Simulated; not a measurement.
# V_Li (+1) in a 64-atom cell of LiLaO2 (P2_1/c)

Wanted: the geometry of V_Li at charge +1 in LiLaO2 (P2_1/c), and the states that it brings. We take a cell of 64 host atoms with 1 Li taken out.

Program: an electronic-structure code. Level of theory: plane-wave PAW DFT, PBEsol; relaxation and single points of a defect supercell at fixed charge in a uniform background. Results are calculated unless marked as measured.

**1. Set-up**

The cell holds 63 atoms: 15 Li, 16 La and 32 O. Its edges and angles: a = 10.981 Å, b = 9.563 Å, c = 10.981 Å, α = 111.2°, β = 111.8°, γ = 111.1°. It derives from LiLaO2 (space group P2_1/c). Nearest the centre at fractional (0.664, 0.676, 0.653): O51 at 1.91 Å, O55 at 1.99 Å, O43 at 2.13 Å, O39 at 2.13 Å, La31 at 2.75 Å, O56 at 2.87 Å, La27 at 2.95 Å, La26 at 3.09 Å. The cell carries charge +1.

Known beforehand: the electronic dielectric constant, (4.50, 4.58, 4.51), and the static one, principal values (19.87, 20.07, 24.42), from a response run on this crystal (DFPT, PBEsol) at that run's own cell.

The cell's shortest repeat is 9.6 Å.

**2. Relaxation, PBEsol**

Each atom starts 0.05 Å or so off its site in a random direction. Forces are taken at one point at (¼, ¼, ¼). The cell holds 1 electron fewer than the neutral one, with a uniform background that keeps it neutral on the whole.

qp1.relax/input.yaml reads:

```yaml
crystal:
  lattice:
    - [-7.10172383, 6.15869257, 5.67639954]
    - [4.55785073, -6.15869257, 5.72242795]
    - [7.10172383, 6.15869257, -5.67639954]
  atoms:
    - { symbol: Li, position: [0.33570452, 0.3238903, 0.34722589] }
    - { symbol: Li, position: [0.33570452, 0.8238903, 0.84722589] }
    - { symbol: Li, position: [0.83570452, 0.3238903, 0.84722589] }
    - { symbol: Li, position: [0.83570452, 0.8238903, 0.34722589] }
    - { symbol: Li, position: [0.02333559, 0.4261097, 0.26181421] }
    - { symbol: Li, position: [0.02333559, 0.9261097, 0.76181421] }
    - { symbol: Li, position: [0.52333559, 0.4261097, 0.76181421] }
    - { symbol: Li, position: [0.52333559, 0.9261097, 0.26181421] }
    - { symbol: Li, position: [0.16429548, 0.1761097, 0.65277411] }
    - { symbol: Li, position: [0.16429548, 0.6761097, 0.15277411] }
    - { symbol: Li, position: [0.66429548, 0.1761097, 0.15277411] }
    - { symbol: Li, position: [0.66429548, 0.6761097, 0.65277411] }
    - { symbol: Li, position: [0.47666441, 0.0738903, 0.73818579] }
    - { symbol: Li, position: [0.47666441, 0.5738903, 0.23818579] }
    - { symbol: Li, position: [0.97666441, 0.0738903, 0.23818579] }
    - { symbol: Li, position: [0.97666441, 0.5738903, 0.73818579] }
    - { symbol: La, position: [0.31346854, 0.49787746, 0.61403179] }
    - { symbol: La, position: [0.31346854, 0.99787746, 0.11403179] }
    - { symbol: La, position: [0.81346854, 0.49787746, 0.11403179] }
    - { symbol: La, position: [0.81346854, 0.99787746, 0.61403179] }
    - { symbol: La, position: [0.11615433, 0.25212254, 0.06559107] }
    - { symbol: La, position: [0.11615433, 0.75212254, 0.56559107] }
    - { symbol: La, position: [0.61615433, 0.25212254, 0.56559107] }
    - { symbol: La, position: [0.61615433, 0.75212254, 0.06559107] }
    - { symbol: La, position: [0.18653146, 0.00212254, 0.38596821] }
    - { symbol: La, position: [0.18653146, 0.50212254, 0.88596821] }
    - { symbol: La, position: [0.68653146, 0.00212254, 0.88596821] }
    - { symbol: La, position: [0.68653146, 0.50212254, 0.38596821] }
    - { symbol: La, position: [0.38384567, 0.24787746, 0.93440893] }
    - { symbol: La, position: [0.38384567, 0.74787746, 0.43440893] }
    - { symbol: La, position: [0.88384567, 0.24787746, 0.43440893] }
    - { symbol: La, position: [0.88384567, 0.74787746, 0.93440893] }
    - { symbol: O, position: [0.12729314, 0.05250471, 0.16469353] }
    - { symbol: O, position: [0.12729314, 0.55250471, 0.66469353] }
    - { symbol: O, position: [0.62729314, 0.05250471, 0.66469353] }
    - { symbol: O, position: [0.62729314, 0.55250471, 0.16469353] }
    - { symbol: O, position: [0.11218881, 0.19749529, 0.82478842] }
    - { symbol: O, position: [0.11218881, 0.69749529, 0.32478842] }
    - { symbol: O, position: [0.61218881, 0.19749529, 0.32478842] }
    - { symbol: O, position: [0.61218881, 0.69749529, 0.82478842] }
    - { symbol: O, position: [0.37270686, 0.44749529, 0.83530647] }
    - { symbol: O, position: [0.37270686, 0.94749529, 0.33530647] }
    - { symbol: O, position: [0.87270686, 0.44749529, 0.33530647] }
    - { symbol: O, position: [0.87270686, 0.94749529, 0.83530647] }
    - { symbol: O, position: [0.38781119, 0.30250471, 0.17521158] }
    - { symbol: O, position: [0.38781119, 0.80250471, 0.67521158] }
    - { symbol: O, position: [0.88781119, 0.30250471, 0.67521158] }
    - { symbol: O, position: [0.88781119, 0.80250471, 0.17521158] }
    - { symbol: O, position: [0.08328271, 0.18499896, 0.47130777] }
    - { symbol: O, position: [0.08328271, 0.68499896, 0.97130777] }
    - { symbol: O, position: [0.58328271, 0.18499896, 0.97130777] }
    - { symbol: O, position: [0.58328271, 0.68499896, 0.47130777] }
    - { symbol: O, position: [0.28630881, 0.06500104, 0.64828375] }
    - { symbol: O, position: [0.28630881, 0.56500104, 0.14828375] }
    - { symbol: O, position: [0.78630881, 0.06500104, 0.14828375] }
    - { symbol: O, position: [0.78630881, 0.56500104, 0.64828375] }
    - { symbol: O, position: [0.41671729, 0.31500104, 0.52869223] }
    - { symbol: O, position: [0.41671729, 0.81500104, 0.02869223] }
    - { symbol: O, position: [0.91671729, 0.31500104, 0.02869223] }
    - { symbol: O, position: [0.91671729, 0.81500104, 0.52869223] }
    - { symbol: O, position: [0.21369119, 0.43499896, 0.35171625] }
    - { symbol: O, position: [0.21369119, 0.93499896, 0.85171625] }
    - { symbol: O, position: [0.71369119, 0.43499896, 0.85171625] }
    - { symbol: O, position: [0.71369119, 0.93499896, 0.35171625] }
  supercell: [1, 1, 1]
  defects: [{ vacancy: 11 }]
total_charge: 1
basis:
  ecutwfc: 420
  xc_grid: 2
hamiltonian:
  xc: pbesol
kpoints:
  mp_grid: { grid: [1, 1, 1], shift: [0.25, 0.25, 0.25] }
scf:
  occupations: { method: fixed }
  max_iter: 100
output:
  forces: true
  charged_corrections:
    epsilon: [4.5, 4.58, 4.51]
    static_epsilon: [[20.94, 0.0, 1.74], [0.0, 19.87, 0.0], [1.74, 0.0, 23.55]]
relax:
  f_tol: 0.02
  max_steps: 80
  random_displacement: { amplitude: 0.05, seed: 2520 }
checkpoint:
  write: "../qp1.relax.run"
  compress: false
  write_wavefunctions: true
  write_every: 100000
```

Started as:

```console
> dft run input.yaml --threads 4 --pin off --max-ram 7536MiB --backend cpu --events-out ev --progress --plain --runs-dir out
```

Numbers of over 12 decimals in the logs are rounded to 6 here.

The log of the run:

```text
[... repeated set-up lines and file paths are left out, and long positions are rounded to six places ...]
Engine: dft, aarch64-unknown-linux-gnu
Pseudopotentials: kind: paw
Pseudopotential: Li, paw, valence charge 3, recommended cutoff 420 eV (normal), Li.paw
Pseudopotential: La, paw, valence charge 11, recommended cutoff 420 eV (normal), La.paw
Pseudopotential: O, paw, valence charge 6, recommended cutoff 420 eV (normal), O.paw
Functional definition: PBEsol
  exchange = pbesol_x
  correlation = pbesol_c
Crystal: 63 atoms, lattice volume = 819.245 Å³
Basis set: ecut = 420 eV, 16015 PW (Γ), exchange–correlation on 150×128×150 points (8 copies of the dense FFT grid, shifted against one another)
Bands: 269, of which v1, the nominal top of the filled ones, is band 206 counted from 1 (205 counted from 0)
Symmetry: 1 space group operations
k-points: 1
Non-local potential: Li, projectors of the file, l = 0: 3, l = 1: 2, l = 2: 1
Non-local potential: La, projectors of the file, l = 0: 3, l = 1: 2, l = 2: 2, l = 3: 3
Non-local potential: O, projectors of the file, l = 0: 2, l = 1: 2, l = 2: 1
PAW form: soft (Blöchl's): semilocal exchange-correlation on the pseudo side does not see the compensation charge
PAW frozen core: La, regenerated for the run's functional, and the local potential with it (the file was generated under x = pbe(κ = 0.804, μ = 0.219515), c = pbe(β = 0.066725))
PAW frozen core: O, regenerated for the run's functional, and the local potential with it (the file was generated under x = pbe(κ = 0.804, μ = 0.219515), c = pbe(β = 0.066725))
PAW one-centre angular grid: Li, 110 points (default); XC on 64 Gauss nodes
PAW one-centre angular grid: La, 590 points (default); XC on 64 Gauss nodes
PAW one-centre angular grid: O, 110 points (default); XC on 64 Gauss nodes
Initial density: superposition of atomic densities (neutral atoms scaled as one to the charged cell's electrons: chi_scale 0, normalization atom), corrected by the library's trained network
Initial wavefunctions: pseudopotential atomic-orbital guess
Functional: x = pbesol(κ = 0.804, μ = 0.123457), c = pbesol(β = 0.046)
SCF iter   1: F=—  HF=-119677.853996 eV  |F-HF|=—  |Δ(HF+E_count)|=         —  Δρ=2.34e-2  dr2=6.47e0  ethr=1.77e-3  ⟨swp⟩=4.0  Hψ=921  notcnv=0  defer=61
preconditioner: auto → Resta (q_TF=auto, 2.433 Å⁻¹)  ε∞=5.1  [insulator: Δε(μ)=0.154 eV  Ē_g=12.028 eV  n_scr=198 (ndim 8)  ℏωp=24.3 eV  f_vac=0.003  ε∞_Penn≈5.1]
SCF iter   2: F=—  HF=-119678.196482 eV  |F-HF|=—  |Δ(HF+E_count)|=   3.42e-1  Δρ=2.74e-2  dr2=7.18e0  ethr=1.57e-3  ⟨swp⟩=3.0  Hψ=461  notcnv=0  defer=59
SCF iter   3: F=—  HF=-119677.341287 eV  |F-HF|=—  |Δ(HF+E_count)|=   8.55e-1  Δρ=1.91e-2  dr2=4.32e0  ethr=1.57e-3  ⟨swp⟩=2.0  Hψ=302  notcnv=0  defer=60
SCF iter   4: F=—  HF=-119677.233095 eV  |F-HF|=—  |Δ(HF+E_count)|=   1.08e-1  Δρ=1.24e-2  dr2=1.69e0  ethr=1.05e-3  ⟨swp⟩=2.0  Hψ=288  notcnv=0  defer=59
SCF iter   5: F=—  HF=-119677.261507 eV  |F-HF|=—  |Δ(HF+E_count)|=   2.84e-2  Δρ=1.32e-2  dr2=1.86e0  ethr=4.11e-4  ⟨swp⟩=3.0  Hψ=242  notcnv=0  defer=61
SCF iter   6: F=—  HF=-119677.154972 eV  |F-HF|=—  |Δ(HF+E_count)|=   1.07e-1  Δρ=6.66e-3  dr2=4.34e-1  ethr=4.11e-4  ⟨swp⟩=2.0  Hψ=212  notcnv=0  defer=58
SCF iter   7: F=—  HF=-119677.163912 eV  |F-HF|=—  |Δ(HF+E_count)|=   8.94e-3  Δρ=7.29e-3  dr2=5.89e-1  ethr=1.05e-4  ⟨swp⟩=2.0  Hψ=230  notcnv=0  defer=61
SCF iter   8: F=—  HF=-119677.139370 eV  |F-HF|=—  |Δ(HF+E_count)|=   2.45e-2  Δρ=4.53e-3  dr2=2.47e-1  ethr=1.05e-4  ⟨swp⟩=2.0  Hψ=212  notcnv=0  defer=58
SCF iter   9: F=—  HF=-119677.143463 eV  |F-HF|=—  |Δ(HF+E_count)|=   4.09e-3  Δρ=9.66e-3  dr2=1.12e0  ethr=5.98e-5  ⟨swp⟩=2.0  Hψ=213  notcnv=0  defer=61  recentre
SCF iter  10: F=—  HF=-119677.132532 eV  |F-HF|=—  |Δ(HF+E_count)|=   1.09e-2  Δρ=2.23e-3  dr2=6.37e-2  ethr=5.98e-5  ⟨swp⟩=2.0  Hψ=212  notcnv=0  defer=61
[...]
SCF iter  91: F=—  HF=-119677.127811 eV  |F-HF|=—  |Δ(HF+E_count)|=   7.79e-6  Δρ=7.68e-3  dr2=6.55e-1  ethr=1.16e-6  ⟨swp⟩=1.0  Hψ=211  notcnv=0  defer=58
SCF iter  92: F=—  HF=-119677.127805 eV  |F-HF|=—  |Δ(HF+E_count)|=   6.57e-6  Δρ=9.42e-4  dr2=1.06e-2  ethr=1.16e-6  ⟨swp⟩=1.0  Hψ=211  notcnv=0  defer=58
SCF iter  93: F=—  HF=-119677.128217 eV  |F-HF|=—  |Δ(HF+E_count)|=   4.12e-4  Δρ=9.70e-3  dr2=1.12e0  ethr=1.16e-6  ⟨swp⟩=1.0  Hψ=211  notcnv=0  defer=58  recentre
SCF iter  94: F=—  HF=-119677.128213 eV  |F-HF|=—  |Δ(HF+E_count)|=   3.47e-6  Δρ=9.71e-3  dr2=1.12e0  ethr=1.16e-6  ⟨swp⟩=1.0  Hψ=211  notcnv=0  defer=58
SCF iter  95: F=—  HF=-119677.127830 eV  |F-HF|=—  |Δ(HF+E_count)|=   3.84e-4  Δρ=9.21e-3  dr2=1.01e0  ethr=1.16e-6  ⟨swp⟩=1.0  Hψ=211  notcnv=0  defer=58
SCF iter  96: F=—  HF=-119677.127806 eV  |F-HF|=—  |Δ(HF+E_count)|=   2.40e-5  Δρ=8.27e-4  dr2=8.11e-3  ethr=1.16e-6  ⟨swp⟩=1.0  Hψ=211  notcnv=0  defer=58
SCF iter  97: F=—  HF=-119677.127804 eV  |F-HF|=—  |Δ(HF+E_count)|=   1.48e-6  Δρ=7.64e-4  dr2=6.97e-3  ethr=1.16e-6  ⟨swp⟩=1.0  Hψ=211  notcnv=0  defer=58
SCF iter  98: F=—  HF=-119677.127802 eV  |F-HF|=—  |Δ(HF+E_count)|=   2.08e-6  Δρ=8.16e-4  dr2=7.89e-3  ethr=1.16e-6  ⟨swp⟩=1.0  Hψ=484  notcnv=0
SCF iter  99: F=—  HF=-119677.127801 eV  |F-HF|=—  |Δ(HF+E_count)|=   6.99e-7  Δρ=8.35e-4  dr2=8.24e-3  ethr=1.16e-6  ⟨swp⟩=1.0  Hψ=484  notcnv=0
SCF iter 100: F=—  HF=-119677.127802 eV  |F-HF|=—  |Δ(HF+E_count)|=   9.12e-7  Δρ=9.21e-4  dr2=1.01e-2  ethr=1.16e-6  ⟨swp⟩=1.0  Hψ=484  notcnv=0
Error: did not converge after 100 iterations: dr2 = 1.01e-2 (threshold 1.00e-5), under the density mixer `msr1`, which `scf.mixing.algorithm: auto` chose by the deck's other keys (type `scf.mixing.algorithm: msr1` to keep it); [...]
```

The job ended after 64 s (4 threads of Arm Neoverse V1, shared host; peak memory 1.5 GiB).

Residual by cycle:

cycle, log10 residual and a bar from the least value:
```
        1        0.8 ##############################
       10       -1.2 #########
       19       -0.5 ################
       28       -0.5 #################
       37       -1.4 #######
       46       -1.7 ####
       55        0.0 ######################
       64       -1.5 ######
       73       -2.1 
       82        0.0 ######################
       91       -0.2 ####################
      100       -2.0 #
```

No converged result was reached; the numbers in the log don't describe the system.

After 100 cycles the residual stands at 0.010, against 0.0048 at cycle 51 and a least value of 0.0048. The cap of 100 cycles in the input ended the loop.

The program's message: “Error: did not converge after 100 iterations: dr2 = 1.01e-2 (threshold 1.00e-5), under the density mixer `msr1`, which `scf.mixing.algorithm: auto` chose by the deck's other keys (type `scf.mixing.alg …”

**3. Relaxing the atoms**

Each atom starts 0.05 Å or so off its site in a random direction. Forces are taken at one point at (¼, ¼, ¼). The cell holds 1 electron fewer than the neutral one, with a uniform background that keeps it neutral on the whole.

The mend: a small smearing, so that levels that cross can share an electron.

qp1.relax_smeared/input.yaml, as its differences from qp1.relax/input.yaml of step 2:

```diff
@@ -81,3 +81,3 @@
 scf:
-  occupations: { method: fixed }
+  occupations: { method: fermi_dirac, width: 0.01 }
   max_iter: 100
@@ -93,3 +93,3 @@
 checkpoint:
-  write: "../qp1.relax.run"
+  write: "../qp1.relax_smeared.run"
   compress: false
```

The log of the run:

```text
[...]
Crystal: 63 atoms, lattice volume = 819.245 Å³
Basis set: ecut = 420 eV, 16015 PW (Γ), exchange–correlation on 150×128×150 points (8 copies of the dense FFT grid, shifted against one another)
Bands: 269, of which v1, the nominal top of the filled ones, is band 206 counted from 1 (205 counted from 0)
Symmetry: 1 space group operations
k-points: 1
[...]
SCF iter   1: F=—  HF=-119677.854109 eV  |F-HF|=—  |Δ(HF+E_count)|=         —  Δρ=2.34e-2  dr2=6.47e0  ethr=1.77e-3  ⟨swp⟩=7.0  Hψ=1035  notcnv=0  defer=49
[...]
SCF iter   9: F=-119677.145335 eV  HF=-119677.145338 eV  |F-HF|=2.82e-6  |Δ(HF+E_count)|=   9.72e-7  Δρ=2.19e-5  dr2=4.49e-6  ethr=2.43e-9  ⟨swp⟩=4.0  Hψ=733  notcnv=0
SCF 1 converged in 9 iterations: F = -119677.145335 eV  dr2 = 4.49e-6
[...]
relax step   1: F+E_penalty+E_count = -119677.14533536 eV  Δ(F+E_penalty+E_count) = +0.000e0 eV  max|allowed force component| = 1.824e0 eV/Å  Δτ_max = 0.0000 Å  (9 SCF iters, dr2 threshold 1.00e-5 eV, accepted)
[... the SCF cycles and remarks between the steps are left out from here to the last step ...]
relax step   2: F+E_penalty+E_count = -119678.09616467 eV  Δ(F+E_penalty+E_count) = -9.508e-1 eV  max|allowed force component| = 6.296e-1 eV/Å  Δτ_max = 0.1904 Å  (7 SCF iters, dr2 threshold 1.00e-4 eV, accepted)
relax step   3: F+E_penalty+E_count = -119678.38127890 eV  Δ(F+E_penalty+E_count) = -2.851e-1 eV  max|allowed force component| = 1.902e-1 eV/Å  Δτ_max = 0.2000 Å  (9 SCF iters, dr2 threshold 2.48e-5 eV, accepted)
relax step   4: F+E_penalty+E_count = -119678.44064292 eV  Δ(F+E_penalty+E_count) = -5.936e-2 eV  max|allowed force component| = 1.415e-1 eV/Å  Δτ_max = 0.2000 Å  (9 SCF iters, dr2 threshold 3.30e-6 eV, accepted)
relax step   5: F+E_penalty+E_count = -119678.45226156 eV  Δ(F+E_penalty+E_count) = -1.162e-2 eV  max|allowed force component| = 4.780e-2 eV/Å  Δτ_max = 0.0336 Å  (8 SCF iters, dr2 threshold 1.83e-6 eV, accepted)
relax step   6: F+E_penalty+E_count = -119678.46028094 eV  Δ(F+E_penalty+E_count) = -8.019e-3 eV  max|allowed force component| = 5.443e-2 eV/Å  Δτ_max = 0.1133 Å  (11 SCF iters, accepted)
relax step   7: F+E_penalty+E_count = -119678.46224411 eV  Δ(F+E_penalty+E_count) = -1.963e-3 eV  max|allowed force component| = 2.412e-2 eV/Å  Δτ_max = 0.0209 Å  (9 SCF iters, accepted)
SCF iter   1: F=—  HF=-119678.463582 eV  |F-HF|=—  |Δ(HF+E_count)|=         —  Δρ=6.55e-4  dr2=4.21e-3  ethr=2.81e-5  ⟨swp⟩=4.0  Hψ=505  notcnv=0  defer=54
[...]
SCF iter   9: F=-119678.463143 eV  HF=-119678.463143 eV  |F-HF|=3.37e-8  |Δ(HF+E_count)|=   1.34e-8  Δρ=1.81e-6  dr2=4.31e-8  ethr=2.43e-11  ⟨swp⟩=3.0  Hψ=687  notcnv=0
SCF 8 converged in 9 iterations: F = -119678.463143 eV  dr2 = 4.31e-8
relax step   8: F+E_penalty+E_count = -119678.46314261 eV  Δ(F+E_penalty+E_count) = -8.985e-4 eV  max|allowed force component| = 5.114e-3 eV/Å  Δτ_max = 0.0254 Å  (9 SCF iters, accepted)
NSCF: frozen V_eff on 1 k-points
the band table was solved once a step of the walk had ended and its energy, with any forces and stress, was formed, with the checks that follow a solve (1336 applications of the Hamiltonian). They found nothing against the state; [...]
SCF converged after 9 iterations
Free energy (F): -119678.463143 eV
[...]
Internal energy: -119678.438489 eV  (E = F + TS)
E sigma→0 (E₀):  -119678.450816 eV
Entropy (-TS):   -0.024653 eV (-0.391 meV/atom)
Fermi energy:    8.397675 eV
[...]
--- Forces (eV/Å), atoms counted from 1 ---
  atom   1  Li    -0.00010209    -0.00159555     0.00034290
  atom   2  Li     0.00034151     0.00042577    -0.00170262
  [... 16 atoms left out ...]
  atom  19  La     0.00099613    -0.00231861     0.00290550
  [... 6 atoms left out ...]
  atom  26  La     0.00029789    -0.00343425     0.00208412
  atom  27  La     0.00171981     0.00230435    -0.00155474
  [... 3 atoms left out ...]
  atom  31  La     0.00072143    -0.00050938     0.00197969
  [... 7 atoms left out ...]
  atom  39  O      0.00054708    -0.00055042     0.00156760
  [... 3 atoms left out ...]
  atom  43  O      0.00184500     0.00401508    -0.00109525
  [... 7 atoms left out ...]
  atom  51  O      0.00016701     0.00120892    -0.00505880
  [... 3 atoms left out ...]
  atom  55  O      0.00110220     0.00034092    -0.00073508
  atom  56  O      0.00240811    -0.00138436    -0.00045036
  [... 7 atoms left out ...]
  max |Σ_I F_I| component: 2.73e-5 eV/Å
--- Charged-cell corrections in eV (Makov–Payne, q = +1.000 e, ε = [[20.940, 0.000, 1.740], [0.000, 19.870, 0.000], [1.740, 0.000, 23.550]]) ---
  F (periodic)     = -119678.463143  (uncorrected; the corrections below are reported, never added to it)
  E_corr1          = +0.103348  (monopole, q²α_M/2ε̄L, of the cell on which ε is isotropic)
  F Makov-Payne    = -119678.359795  (F + E_corr1; no measured alignment; for a localised charge, not one spread in a band: unchecked)
  no potential alignment in this run, which stands beside a crystal: run the host's input off dft write-host-input, and read the two finished runs by dft place-levels (neither reads a slab, a wire or a sheet, whose cell leaves a vacuum)
--- Band table (eV) ---
[...]
--- Relaxed structure (8 steps of the walk, 8 accepted, 0 SCFs on fresh bases) ---
  F+E_penalty+E_count = -119678.46314261 eV   max|allowed force component| = 5.114e-3 eV/Å
  atoms:
    - { symbol: Li, position: [0.334534, 0.320156, 0.348859] }
    - { symbol: Li, position: [0.341812, 0.828418, 0.851293] }
    [... 16 atoms left out ...]
    - { symbol: La, position: [0.813038, 0.996488, 0.616262] }
    [... 6 atoms left out ...]
    - { symbol: La, position: [0.689132, 0.004560, 0.887119] }
    - { symbol: La, position: [0.685735, 0.510565, 0.399023] }
    [... 3 atoms left out ...]
    - { symbol: La, position: [0.859879, 0.735396, 0.907965] }
    [... 7 atoms left out ...]
    - { symbol: O, position: [0.612814, 0.715220, 0.843101] }
    [... 3 atoms left out ...]
    - { symbol: O, position: [0.882993, 0.961469, 0.844702] }
    [... 7 atoms left out ...]
    - { symbol: O, position: [0.584269, 0.695475, 0.456522] }
    [... 3 atoms left out ...]
    - { symbol: O, position: [0.797557, 0.552482, 0.647985] }
    - { symbol: O, position: [0.410574, 0.304374, 0.526942] }
    [... 7 atoms left out ...]
```

The job ended after 1.7 min (4 threads; peak memory 1.6 GiB).

Step by step:

```
step  energy less that of the first step (eV)  largest force component (eV/Å)
   1                                   0.0000                          1.8239
   2                                  -0.9508                          0.6296
   3                                  -1.2359                          0.1902
   4                                  -1.2953                          0.1415
   5                                  -1.3069                          0.0478
   6                                  -1.3149                          0.0544
   7                                  -1.3169                          0.0241
   8                                  -1.3178                          0.0051
```

The atoms that moved most (Å, from the sites as typed, ahead of the random displacement, the mean shift of all atoms taken out):

```csv
atom,dx,dy,dz,length
Li7,-0.153,0.057,-0.493,0.519
La31,-0.081,-0.242,-0.048,0.259
O51,-0.071,-0.158,0.159,0.235
O39,0.200,-0.001,0.010,0.200
O55,-0.145,0.136,0.003,0.200
La27,0.130,0.015,-0.021,0.133
Li13,-0.018,-0.060,0.103,0.121
O43,0.051,0.027,0.094,0.111
```

The largest force component ends at 0.0051 eV/Å, within the tolerance of 0.02 eV/Å. The energy fell by 1.32 eV, counted from the randomly displaced start.

The atoms nearest to the centre after the run:

| atom | distance (Å) |
| --- | --- |
| O51 | 2.110 |
| O55 | 2.191 |
| O43 | 2.239 |
| O39 | 2.300 |
| La31 | 2.509 |
| La27 | 2.808 |
| O56 | 2.960 |
| La26 | 3.093 |
| Li1 | 3.125 |

(Continued in part 2 of 2.)

[Logs are printed without paths, hosts, clocks, repeated set-up lines and the standing remarks that a program may print on its own settings, such as how far it seeks lower states.]

[Hosts, paths, dates, database ids (printed as entryN), source tags and the programs' standing remarks are cut or masked in the printed files.]

[A defect's name tells the site on which it was built; relaxed atoms can leave that site.]

[For some hosts the program warned that the k-mesh of the response run may be too coarse for force constants and the static dielectric constant; such warnings are not shown here.]
